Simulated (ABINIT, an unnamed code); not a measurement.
Two runs on CO2 (Cmce).

```xyz
6
Lattice="2.6359 -2.3874 0.0000 2.6359 2.3874 0.0000 0.0000 0.0000 6.5872" Properties=species:S:1:pos:R:3 pbc="T T T"
C     0.0000    0.0000    0.0000
C     2.6359    0.0000    3.2936
O     2.6359   -1.4635    5.8747
O     2.6359    1.4635    0.7124
O     2.6359   -0.9239    2.5811
O     2.6359    0.9239    4.0060
```

The cell and positions are those that the Materials Project relaxed with its own functionals (PBE, PBE+U or r2SCAN), kept fixed.

The first (ABINIT, G0W0 on PBEsol, norm-conserving files, 4×4×2 mesh, 171 bands, screening to 141.5 eV, Godby-Needs plasmon pole) moved the gap on the mesh from 6.58 eV to 10.20 eV.

Q: What gap does the second give (ABINIT, G0W0 on PBEsol, norm-conserving files, 4×4×2 mesh, 171 bands, screening to 141.5 eV, contour deformation)?

10.22 eV, that is +0.02 eV from the first. These two treatments agree here; that need not hold for other pole counts or grids.

In the G0W0 run levels were corrected at 2 k points alone, so a gap called «on the mesh» is the least over those, and an edge elsewhere would be missed.

The 4×4×2 mesh is coarse for this cell, which bears on the long-range parts of exchange and screening.

Measured cost of this study's runs, whether or not they are used above (ABINIT, PBEsol, CO2, 6 atoms, cutoff 37 Ha), all on 8 MPI ranks of Arm Neoverse N1, shared host:

| run | k-mesh | bands | screening cutoff | frequencies | wall time |
| --- | --- | --- | --- | --- | --- |
| SCF | 6×6×4 | – | – | – | 63 s |
| states at fixed density | 4×4×2 | 435 | – | – | 15 min |
| screening | 4×4×2 | 171 | 5.2 Ha | plasmon pole | 4.5 min |
| G0W0 self-energy | 4×4×2 | 171 | 5.2 Ha | plasmon pole | 29 s |
| screening | 4×4×2 | 171 | 5.2 Ha | – | 7.6 min |
| G0W0 self-energy | 4×4×2 | 171 | 5.2 Ha | contour deformation | 35 s |

Each time is that of one step. Some steps read the files of earlier runs, which need not all be listed here.

[Paths, hosts, dates, memory and timing lines, banners, echoed tables and standing remarks are left out of the program output.]

[Logs are printed without paths, hosts, clocks, repeated set-up lines and the standing remarks that a program may print on its own settings, such as how far it seeks lower states.]

[Runs of the session that timed out or met a known fault of the program may be left out.]

[Hosts, paths, dates, database ids (printed as entryN), source tags and the programs' standing remarks are cut or masked in the printed files.]

[G0W0 gaps are taken among the corrected bands and points alone; a level outside them can change the order at an edge.]

[Where the unnamed code stands beside ABINIT at settings called matched, ABINIT's density can come from a denser mesh and the files from another edition; pairs whose starting gaps differed by over 0.03 eV were left out, so agreement reads better than it is.]
